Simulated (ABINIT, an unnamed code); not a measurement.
P2Ru (Pnnm), treated twice.

```xyz
6
Lattice="5.1169 0.0000 0.0000 0.0000 5.8915 0.0000 0.0000 0.0000 2.8709" Properties=species:S:1:pos:R:3 pbc="T T T"
P     0.8274    2.1958    0.0000
P     4.2895    3.6957    0.0000
P     3.3859    0.7500    1.4354
P     1.7310    5.1415    1.4354
Ru    0.0000    0.0000    0.0000
Ru    2.5585    2.9457    1.4354
```

The cell and positions come from the Crystallography Open Database and are kept as given unless a step says otherwise.

The first (ABINIT, G0W0 on LDA, norm-conserving files, 4×2×4 mesh, 181 bands, screening to 176.9 eV, Godby-Needs plasmon pole) moved the gap on the mesh from 0.46 eV to 0.82 eV.

**Question.** What gap does the second give (unnamed code, G0W0 on LDA, PAW, 4×2×4 mesh, 181 bands, screening to 176.87 eV, contour deformation)?

0.91 eV, that is +0.08 eV from the first. These two treatments agree here; that need not hold for other pole counts or grids.

In the G0W0 run levels were corrected at 3 k points alone, so a gap called «on the mesh» is the least over those, and an edge elsewhere would be missed.

The 4×2×4 mesh is coarse for this cell (its supercell is 11 Å along the shortest edge). The RPA ε∞ on it, from the LDA start, is 13.45, 22.64 and 24.25; such meshes misread the long-range screening, most where the gap is narrow.

Measured cost of this study's runs, whether or not they are used above (LDA, P2Ru, 6 atoms), on shared hosts:

| program | run | k-mesh | cutoff | bands | empty bands | screening cutoff | frequencies | hardware | wall time |
| --- | --- | --- | --- | --- | --- | --- | --- | --- | --- |
| unnamed code | G0W0 | 4×2×4 | 420 eV | – | 155 | 176.9 eV | contour deformation | 16 threads of Arm Neoverse V2 | 27 s |

Each time is that of one step. Some steps read the files of earlier runs, which need not all be listed here.

[Paths, hosts, dates, memory and timing lines, banners, echoed tables and standing remarks are left out of the program output.]

[Logs are printed without paths, hosts, clocks, repeated set-up lines and the standing remarks that a program may print on its own settings, such as how far it seeks lower states.]

[Runs of the session that timed out or met a known fault of the program may be left out.]

[Hosts, paths, dates, database ids (printed as entryN), source tags and the programs' standing remarks are cut or masked in the printed files.]

[G0W0 gaps are taken among the corrected bands and points alone; a level outside them can change the order at an edge.]

[Where the unnamed code stands beside ABINIT at settings called matched, ABINIT's density can come from a denser mesh and the files from another edition; pairs whose starting gaps differed by over 0.03 eV were left out, so agreement reads better than it is.]
